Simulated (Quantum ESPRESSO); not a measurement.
# Magnetic state of PrZn from several starts, part 2 of 2

Does PrZn prefer parallel or opposed moments, or none?

Quantum ESPRESSO 7.5; PBE with U = 7.5 eV on Pr f (atomic projectors); plane waves with SSSP 1.3 efficiency PBE potentials, no spin-orbit coupling.

So far, absolute magnetization (μB): step 2 (start 1: ferro +) 2.88.

### Step 3. Start 2: antiferro q=(1/2,1/2,1/2) +−

This order needs a doubled cell of 4 atoms. The wavevector q is in fractions of the reciprocal vectors of the crystal's primitive cell, as the cells of these inputs are built from it; moments change sign between cells as cos(2π q·R).

The input, pw.in:

```
&CONTROL
  calculation = 'scf'
  prefix = 'pwscf'
  outdir = './tmp'
  pseudo_dir = './pseudo'
  disk_io = 'nowf'
/
&SYSTEM
  ibrav = 0
  celldm(1) = 8
  nat = 4
  ntyp = 3
  ecutwfc = 50
  ecutrho = 400
  nbnd = 43
  occupations = 'smearing'
  smearing = 'fd'
  degauss = 0.00367493
  nspin = 2
  starting_magnetization(1) = 0.1538
  starting_magnetization(2) = -0.1538
  starting_magnetization(3) = 0
/
&ELECTRONS
  conv_thr = 8d-09
  electron_maxstep = 150
  mixing_beta = 0.3
/
ATOMIC_SPECIES
Pr1   140.9077 Pr.paw.z_13.atompaw.wentzcovitch.v1.2.upf
Pr2   140.9077 Pr.paw.z_13.atompaw.wentzcovitch.v1.2.upf
Zn     65.3800 Zn_pbe_v1.uspp.F.UPF
CELL_PARAMETERS alat
   1.7442172130296    0.0000000000000    0.0000000000000
   0.8721086065148    0.8721086065148    0.0000000000000
   0.8721086065148    0.0000000000000    0.8721086065148
ATOMIC_POSITIONS crystal
Pr1     0.0000000000    0.0000000000    0.0000000000
Pr2     0.5000000000    0.0000000000    0.0000000000
Zn      0.7500000000    0.5000000000    0.5000000000
Zn      0.2500000000    0.5000000000    0.5000000000
K_POINTS automatic
4 8 8 0 0 0
HUBBARD {atomic}
U Pr1-4f 7.5000
U Pr2-4f 7.5000
```

Launch:

```console
$ OMP_NUM_THREADS=1 mpirun -n 2 pw.x -nk 2 -in pw.in > pw.out
```

Output:

```text
[banner, memory and clock lines left out]
Program PWSCF v.7.5 starts

     file Pr.paw.z_13.atompaw.wentzcovitch.v1.2.upf: wavefunction(s)  6S 0P 5D 0D 0F renormalized
     file Pr.paw.z_13.atompaw.wentzcovitch.v1.2.upf: wavefunction(s)  6S 0P 5D 0D 0F renormalized
     Message from routine setup:
     using ibrav=0 with symmetry is DISCOURAGED, use correct ibrav instead

     bravais-lattice index     =            0
     lattice parameter (alat)  =       8.0000  a.u.
     unit-cell volume          =     679.2219 (a.u.)^3
     number of atoms/cell      =            4
     number of atomic types    =            3
     number of electrons       =        66.00
     number of Kohn-Sham states=           43
     kinetic-energy cutoff     =      50.0000  Ry
     charge density cutoff     =     400.0000  Ry
     scf convergence threshold =      8.0E-09
     mixing beta               =       0.3000
     number of iterations used =            8  plain     mixing
     Exchange-correlation= SLA  PW   PBE  PBE
                           (   1   4   3   4   0   0   0)
     Hubbard projectors: atomic
     Hubbard parameters of DFT+U (Dudarev formulation) in eV:
     U(Pr1-4f) =  7.5000
     U(Pr2-4f) =  7.5000

     Internal variables: lda_plus_u =T, lda_plus_u_kind = 0

     Internal variables: orbital_resolved =F, hub_pot_fix =F, apply_U = F

     celldm(1)=   8.000000  celldm(2)=   0.000000  celldm(3)=   0.000000
     celldm(4)=   0.000000  celldm(5)=   0.000000  celldm(6)=   0.000000

     crystal axes: (cart. coord. in units of alat)
               a(1) = (   1.744217   0.000000   0.000000 )
               a(2) = (   0.872109   0.872109   0.000000 )
               a(3) = (   0.872109   0.000000   0.872109 )

     reciprocal axes: (cart. coord. in units 2 pi/alat)
               b(1) = (  0.573323 -0.573323 -0.573323 )
               b(2) = (  0.000000  1.146646  0.000000 )
               b(3) = (  0.000000  0.000000  1.146646 )

     PseudoPot. # 1 for Pr read from file:
     Pr.paw.z_13.atompaw.wentzcovitch.v1.2.upf
     Pseudo is Projector augmented-wave + core cor, Zval = 13.0

     PseudoPot. # 2 for Pr read from file:
     Pr.paw.z_13.atompaw.wentzcovitch.v1.2.upf
     Pseudo is Projector augmented-wave + core cor, Zval = 13.0

     PseudoPot. # 3 for Zn read from file:
     Zn_pbe_v1.uspp.F.UPF
     Pseudo is Ultrasoft, Zval = 20.0

     atomic species   valence    mass     pseudopotential
     Pr1              13.00   140.90770     Pr( 1.00)
     Pr2              13.00   140.90770     Pr( 1.00)
     Zn               20.00    65.38000     Zn( 1.00)

     Starting magnetic structure
     atomic species   magnetization
     Pr1             0.154
     Pr2            -0.154
     Zn              0.000

     48 Sym. Ops., with inversion, found

   Cartesian axes

     site n.     atom                  positions (alat units)
         1        Pr1    tau(   1) = (   0.0000000   0.0000000   0.0000000  )
         2        Pr2    tau(   2) = (   0.8721086   0.0000000   0.0000000  )
         3        Zn     tau(   3) = (   2.1802715   0.4360543   0.4360543  )
         4        Zn     tau(   4) = (   1.3081629   0.4360543   0.4360543  )

     number of k points=    19  Fermi-Dirac smearing, width (Ry)=  0.0037
                       cart. coord. in units 2pi/alat
        k(    1) = (   0.0000000   0.0000000   0.0000000), wk =   0.0039062
        k(    2) = (   0.0000000   0.0000000   0.1433308), wk =   0.0234375
        k(    3) = (   0.0000000   0.0000000   0.2866615), wk =   0.0234375
        k(    4) = (   0.0000000   0.0000000   0.4299923), wk =   0.0234375
        k(    5) = (   0.0000000   0.0000000  -0.5733231), wk =   0.0117188
        [... 14 further k-points ...]

     Dense  grid:    91881 G-vectors     FFT dimensions: (  90,  64,  64)

     Smooth grid:    32455 G-vectors     FFT dimensions: (  64,  45,  45)

     Generating pointlists ...
     new r_m :   0.3115 (alat units)  2.4924 (a.u.) for type    1
     new r_m :   0.3115 (alat units)  2.4924 (a.u.) for type    2
     new r_m :   0.3115 (alat units)  2.4924 (a.u.) for type    3

     Initial potential from superposition of free atoms

     starting charge      65.9849, renormalised to      66.0000

     STARTING HUBBARD OCCUPATIONS:

     =================== HUBBARD OCCUPATIONS ===================
     ------------------------ ATOM    1 ------------------------
     Tr[ns(  1)] (up, down, total) =   2.00000  0.00000  2.00000
     Atomic magnetic moment for atom   1 =   2.00000
     [... lines left out ...]
     ------------------------ ATOM    2 ------------------------
     Tr[ns(  2)] (up, down, total) =   0.00000  2.00000  2.00000
     Atomic magnetic moment for atom   2 =  -2.00000
     [... lines left out ...]
     Number of occupied Hubbard levels =    4.0000

     Atomic wfc used for Hubbard projectors are NOT orthogonalized

     Starting wfcs are   90 randomized atomic wfcs
     Checking if some PAW data can be deallocated...

     Self-consistent Calculation

     iteration #  1     ecut=    50.00 Ry     beta= 0.30
     Davidson diagonalization with overlap
     ethr =  1.00E-02,  avg # of iterations =  1.9

     =================== HUBBARD OCCUPATIONS ===================
     ------------------------ ATOM    1 ------------------------
     Tr[ns(  1)] (up, down, total) =   1.04365  0.03297  1.07662
     Atomic magnetic moment for atom   1 =   1.01068
     [... lines left out ...]
     ------------------------ ATOM    2 ------------------------
     Tr[ns(  2)] (up, down, total) =   0.03270  0.57566  0.60835
     Atomic magnetic moment for atom   2 =  -0.54296
     [... lines left out ...]
     Number of occupied Hubbard levels =    1.6850

     total energy              =   -1938.41536251 Ry
     estimated scf accuracy    <       1.35304904 Ry

     total magnetization       =     0.51 Bohr mag/cell
     absolute magnetization    =     2.10 Bohr mag/cell

     iteration #  2     ecut=    50.00 Ry     beta= 0.30
     Davidson diagonalization with overlap
     ethr =  2.05E-03,  avg # of iterations =  6.0

     total energy              =   -1936.97943843 Ry
     estimated scf accuracy    <      41.28925553 Ry

     total magnetization       =    -4.31 Bohr mag/cell
     absolute magnetization    =     4.49 Bohr mag/cell

     [... further iterations left out ...]

     iteration # 57     ecut=    50.00 Ry     beta= 0.30
     Davidson diagonalization with overlap
     ethr =  2.49E-10,  avg # of iterations =  3.7

     total energy              =   -1939.60995976 Ry
     estimated scf accuracy    <       0.00000010 Ry

     total magnetization       =    -0.00 Bohr mag/cell
     absolute magnetization    =     5.69 Bohr mag/cell

     iteration # 58     ecut=    50.00 Ry     beta= 0.30
     Davidson diagonalization with overlap
     ethr =  1.53E-10,  avg # of iterations =  1.8

     Magnetic moment per site  (integrated on atomic sphere of radius R)
     atom   1 (R=0.312)  charge= 10.8177  magn=  2.6980
     atom   2 (R=0.312)  charge= 10.8178  magn= -2.6982
     atom   3 (R=0.312)  charge= 19.5378  magn= -0.0001
     atom   4 (R=0.312)  charge= 19.5378  magn= -0.0001

     End of self-consistent calculation

     =================== HUBBARD OCCUPATIONS ===================
     ------------------------ ATOM    1 ------------------------
     Tr[ns(  1)] (up, down, total) =   2.76136  0.01704  2.77840
     Atomic magnetic moment for atom   1 =   2.74433
     [... lines left out ...]
     ------------------------ ATOM    2 ------------------------
     Tr[ns(  2)] (up, down, total) =   0.01704  2.76147  2.77850
     Atomic magnetic moment for atom   2 =  -2.74443
     [... lines left out ...]
     Number of occupied Hubbard levels =    5.5569

     [... lines left out ...]
     the Fermi energy is    11.9750 ev

!    total energy              =   -1939.60995977 Ry
     estimated scf accuracy    <          7.1E-09 Ry
     smearing contrib. (-TS)   =      -0.00287183 Ry
     internal energy E=F+TS    =   -1939.60708794 Ry

     The total energy is F=E-TS. E is the sum of the following terms:
     one-electron contribution =    -886.65222272 Ry
     hartree contribution      =     477.60480882 Ry
     xc contribution           =    -109.10892441 Ry
     ewald contribution        =    -582.33256588 Ry
     Hubbard energy            =       0.13849958 Ry
     one-center paw contrib.   =    -839.25668333 Ry

     total magnetization       =    -0.00 Bohr mag/cell
     absolute magnetization    =     5.69 Bohr mag/cell

     convergence has been achieved in  58 iterations
```

The job ended after 11 min (2 MPI ranks of Arm Neoverse V2, shared host; peak memory 1.2 GiB; 21 min of CPU time).

Spin moment in the atom's sphere by atom:

```
atom  spin moment in the atom's sphere (μB)
 Pr1                                   2.70
 Pr2                                  -2.70
 Zn3                                   0.00
 Zn4                                   0.00
```

Read from the output:

```
smearing term TS       : 0.03907 eV
magnetization          : 0 μB
absolute magnetization : 5.687 μB
final state            : antiferromagnetic
```

### Step 4. Run 3 (antiferro q=(0,0,1/2) +−)

The cell is doubled to 4 atoms to hold this order.

Changes to pw.in since step 3:

```diff
@@ -33,12 +33,12 @@
 CELL_PARAMETERS alat
-   1.7442172130296    0.0000000000000    0.0000000000000
-   0.8721086065148    0.8721086065148    0.0000000000000
-   0.8721086065148    0.0000000000000    0.8721086065148
+   0.8721086065148    0.0000000000000    0.0000000000000
+   0.0000000000000    0.8721086065148    0.0000000000000
+   0.0000000000000    0.0000000000000    1.7442172130296
 ATOMIC_POSITIONS crystal
 Pr1     0.0000000000    0.0000000000    0.0000000000
-Pr2     0.5000000000    0.0000000000    0.0000000000
-Zn      0.7500000000    0.5000000000    0.5000000000
-Zn      0.2500000000    0.5000000000    0.5000000000
+Pr2     0.0000000000    0.0000000000    0.5000000000
+Zn      0.5000000000    0.5000000000    0.2500000000
+Zn      0.5000000000    0.5000000000    0.7500000000
 K_POINTS automatic
-4 8 8 0 0 0
+8 8 4 0 0 0
 HUBBARD {atomic}
```

Output:

```text
     [... lines left out ...]
Program PWSCF v.7.5 starts
     [... lines left out ...]
     number of atoms/cell      =            4
     [... lines left out ...]
     number of electrons       =        66.00
     number of Kohn-Sham states=           43
     kinetic-energy cutoff     =      50.0000  Ry
     charge density cutoff     =     400.0000  Ry
     scf convergence threshold =      8.0E-09
     [... lines left out ...]
     16 Sym. Ops., with inversion, found
     [... lines left out ...]
     number of k points=    45  Fermi-Dirac smearing, width (Ry)=  0.0037
     [... lines left out ...]
     iteration # 52     ecut=    50.00 Ry     beta= 0.30
     [... lines left out ...]
     Magnetic moment per site  (integrated on atomic sphere of radius R)
     atom   1 (R=0.312)  charge= 10.6094  magn=  2.1380
     atom   2 (R=0.312)  charge= 10.6172  magn= -2.1235
     atom   3 (R=0.312)  charge= 19.5460  magn=  0.0061
     atom   4 (R=0.312)  charge= 19.5460  magn=  0.0061
     [... lines left out ...]
     Tr[ns(  1)] (up, down, total) =   2.01829  0.01979  2.03808
     [... lines left out ...]
     Tr[ns(  2)] (up, down, total) =   0.02057  2.01620  2.03676
     [... lines left out ...]
     the Fermi energy is    12.1081 ev
!    total energy              =   -1939.74023369 Ry
     estimated scf accuracy    <          4.5E-09 Ry
     smearing contrib. (-TS)   =      -0.00343565 Ry
     [... lines left out ...]
     total magnetization       =     0.05 Bohr mag/cell
     absolute magnetization    =     4.69 Bohr mag/cell
     convergence has been achieved in  52 iterations
```

It took 12 min on 2 MPI ranks; peak memory 1.4 GiB; 24 min of CPU time.

Spin moment in the atom's sphere by atom:

```
atom  spin moment in the atom's sphere (μB)
 Pr1                                   2.14
 Pr2                                  -2.12
 Zn3                                   0.01
 Zn4                                   0.01
```

Read from the output:

```
smearing term TS       : 0.04674 eV
magnetization          : 0.05 μB
absolute magnetization : 4.692 μB
final state            : antiferromagnetic
```

### Step 5. Start 4: antiferro q=(0,1/2,1/2) +−

The cell is doubled to 4 atoms to hold this order.

Changes to pw.in since step 4:

```diff
@@ -34,11 +34,11 @@
    0.8721086065148    0.0000000000000    0.0000000000000
-   0.0000000000000    0.8721086065148    0.0000000000000
-   0.0000000000000    0.0000000000000    1.7442172130296
+   0.0000000000000    1.7442172130296    0.0000000000000
+   0.0000000000000    0.8721086065148    0.8721086065148
 ATOMIC_POSITIONS crystal
 Pr1     0.0000000000    0.0000000000    0.0000000000
-Pr2     0.0000000000    0.0000000000    0.5000000000
-Zn      0.5000000000    0.5000000000    0.2500000000
-Zn      0.5000000000    0.5000000000    0.7500000000
+Pr2     0.0000000000    0.5000000000    0.0000000000
+Zn      0.5000000000    0.0000000000    0.5000000000
+Zn      0.5000000000    0.5000000000    0.5000000000
 K_POINTS automatic
-8 8 4 0 0 0
+8 4 8 0 0 0
 HUBBARD {atomic}
```

Output:

```text
     [... lines left out ...]
Program PWSCF v.7.5 starts
     [... lines left out ...]
     number of atoms/cell      =            4
     [... lines left out ...]
     number of electrons       =        66.00
     number of Kohn-Sham states=           43
     kinetic-energy cutoff     =      50.0000  Ry
     charge density cutoff     =     400.0000  Ry
     scf convergence threshold =      8.0E-09
     [... lines left out ...]
     16 Sym. Ops., with inversion, found
     [... lines left out ...]
     number of k points=    45  Fermi-Dirac smearing, width (Ry)=  0.0037
     [... lines left out ...]
     iteration # 79     ecut=    50.00 Ry     beta= 0.30
     [... lines left out ...]
[key lines of the parts left out:]
total energy              =   -1939.46825505 Ry
total magnetization       =    -0.30 Bohr mag/cell
```

Run time: 21 min. Hardware: 2 MPI ranks; peak memory 1.4 GiB.

Residual by cycle:

cycle, log10 residual and a bar from the least value:
```
        1        1.3 ##########################
        8        1.4 ############################
       15        1.7 ##############################
       22        1.4 ###########################
       29        0.7 #####################
       36        1.0 ########################
       43        0.8 ######################
       50        0.8 #####################
       57       -0.2 ############
       64       -1.3 #
       71       -0.8 ######
       78       -1.5
```

The run was cut off at its time limit.

After 78 cycles the residual stands at 0.033.

### Step 6. Run 5 (no spin polarisation)

The input, pw.in:

```
&CONTROL
  calculation = 'scf'
  prefix = 'pwscf'
  outdir = './tmp'
  pseudo_dir = './pseudo'
  disk_io = 'nowf'
/
&SYSTEM
  ibrav = 0
  celldm(1) = 8
  nat = 2
  ntyp = 2
  ecutwfc = 50
  ecutrho = 400
  nbnd = 24
  occupations = 'smearing'
  smearing = 'fd'
  degauss = 0.00367493
/
&ELECTRONS
  conv_thr = 4d-09
  electron_maxstep = 150
  mixing_beta = 0.3
/
ATOMIC_SPECIES
Pr    140.9077 Pr.paw.z_13.atompaw.wentzcovitch.v1.2.upf
Zn     65.3800 Zn_pbe_v1.uspp.F.UPF
CELL_PARAMETERS alat
   0.8721086065148    0.0000000000000    0.0000000000000
   0.0000000000000    0.8721086065148    0.0000000000000
   0.0000000000000    0.0000000000000    0.8721086065148
ATOMIC_POSITIONS crystal
Pr      0.0000000000    0.0000000000    0.0000000000
Zn      0.5000000000    0.5000000000    0.5000000000
K_POINTS automatic
8 8 8 0 0 0
HUBBARD {atomic}
U Pr-4f 7.5000
```

Output:

```text
     [... lines left out ...]
Program PWSCF v.7.5 starts
     [... lines left out ...]
     number of atoms/cell      =            2
     [... lines left out ...]
     number of electrons       =        33.00
     number of Kohn-Sham states=           24
     kinetic-energy cutoff     =      50.0000  Ry
     charge density cutoff     =     400.0000  Ry
     scf convergence threshold =      4.0E-09
     [... lines left out ...]
     48 Sym. Ops., with inversion, found
     [... lines left out ...]
     number of k points=    35  Fermi-Dirac smearing, width (Ry)=  0.0037
     [... lines left out ...]
     iteration # 31     ecut=    50.00 Ry     beta= 0.30
     [... lines left out ...]
     Tr[ns(  1)] =   1.94767
     [... lines left out ...]
     the Fermi energy is    12.0165 ev
!    total energy              =    -969.43499901 Ry
     estimated scf accuracy    <          2.7E-10 Ry
     smearing contrib. (-TS)   =      -0.00990865 Ry
     [... lines left out ...]
     convergence has been achieved in  31 iterations
```

Run time: 58 s. Hardware: 2 MPI ranks; peak memory 0.57 GiB.

Numbers from this step:

* smearing term TS: 0.1348 eV
* final state: non-magnetic (no spin polarisation)

### Step 7. The states side by side

An order is kept where moments of 0.15 μB or more survive with the typed signs; meshes match where a doubled cell samples the same k points as the first cell.

Orders:

```
                       start        final state  typed order kept  energy over the lowest (meV a seeded atom)  largest site moment (μB)  net moment (μB a cell of the first run)  mesh matched  CPU time (s)
                     ferro +      ferromagnetic               yes                                        3129                     2.514                                    2.878           yes         156.9
antiferro q=(1/2,1/2,1/2) +-  antiferromagnetic               yes                                       886.2                     2.698                                        0           yes          1272
    antiferro q=(0,0,1/2) +-  antiferromagnetic               yes                                           0                     2.138                                  0.02507           yes          1423
        no spin polarisation       non-magnetic                 -                                        5920                         0                                        0           yes         114.9
```

### Step 8. Fillings of the first corrected shells

| start | type | spin | occupation numbers |
| --- | --- | --- | --- |
| ferro + | Pr | up | 0.003 0.003 0.003 0.590 0.617 0.617 0.617 |
| ferro + | Pr | down | 0.002 0.002 0.002 0.003 0.003 0.003 0.003 |
| antiferro q=(1/2,1/2,1/2) +- | Pr1 | up | 0.002 0.002 0.002 0.003 0.918 0.918 0.918 |
| antiferro q=(1/2,1/2,1/2) +- | Pr1 | down | 0.002 0.002 0.002 0.003 0.003 0.003 0.003 |
| antiferro q=(1/2,1/2,1/2) +- | Pr2 | up | 0.002 0.002 0.002 0.003 0.003 0.003 0.003 |
| antiferro q=(1/2,1/2,1/2) +- | Pr2 | down | 0.002 0.002 0.002 0.003 0.918 0.918 0.918 |
| antiferro q=(0,0,1/2) +- | Pr1 | up | 0.002 0.003 0.005 0.005 0.005 0.999 0.999 |
| antiferro q=(0,0,1/2) +- | Pr1 | down | 0.002 0.002 0.002 0.003 0.004 0.004 0.004 |
| antiferro q=(0,0,1/2) +- | Pr2 | up | 0.002 0.002 0.002 0.003 0.004 0.004 0.004 |
| antiferro q=(0,0,1/2) +- | Pr2 | down | 0.002 0.003 0.004 0.004 0.005 0.999 0.999 |

### Step 9. Outcome

| Item | Value |
| --- | --- |
| moments, largest by run | 2.51, 2.70, 2.14, 0 μB |
| spread of the energies of the runs with moments | 3129 meV a seeded atom |

**Reading.** Under a U these runs seem to end in unlike orbital states: the fillings of their corrected shells differ, or their energies lie too far apart for exchange alone. The differences are then no exchange energies, and the ranking says little of the magnetic order. Seeding all runs from one set of occupation matrices is the usual remedy. Open 4f shells have many stationary orbital fillings, so the state need not be the lowest, and spin-only moments miss the orbital part.

[Logs and program files are shortened in this print: banners, set-up blocks, solver, clock and traceback lines can be left out without a mark of their own.]

[Logs are printed without paths, hosts, clocks, repeated set-up lines and the standing remarks that a program may print on its own settings, such as how far it seeks lower states.]

[Hosts, paths, dates, database ids (printed as entryN), source tags and the programs' standing remarks are cut or masked in the printed files.]

[Where a cell is said to come from a database of computed structures, the database is the Materials Project.]
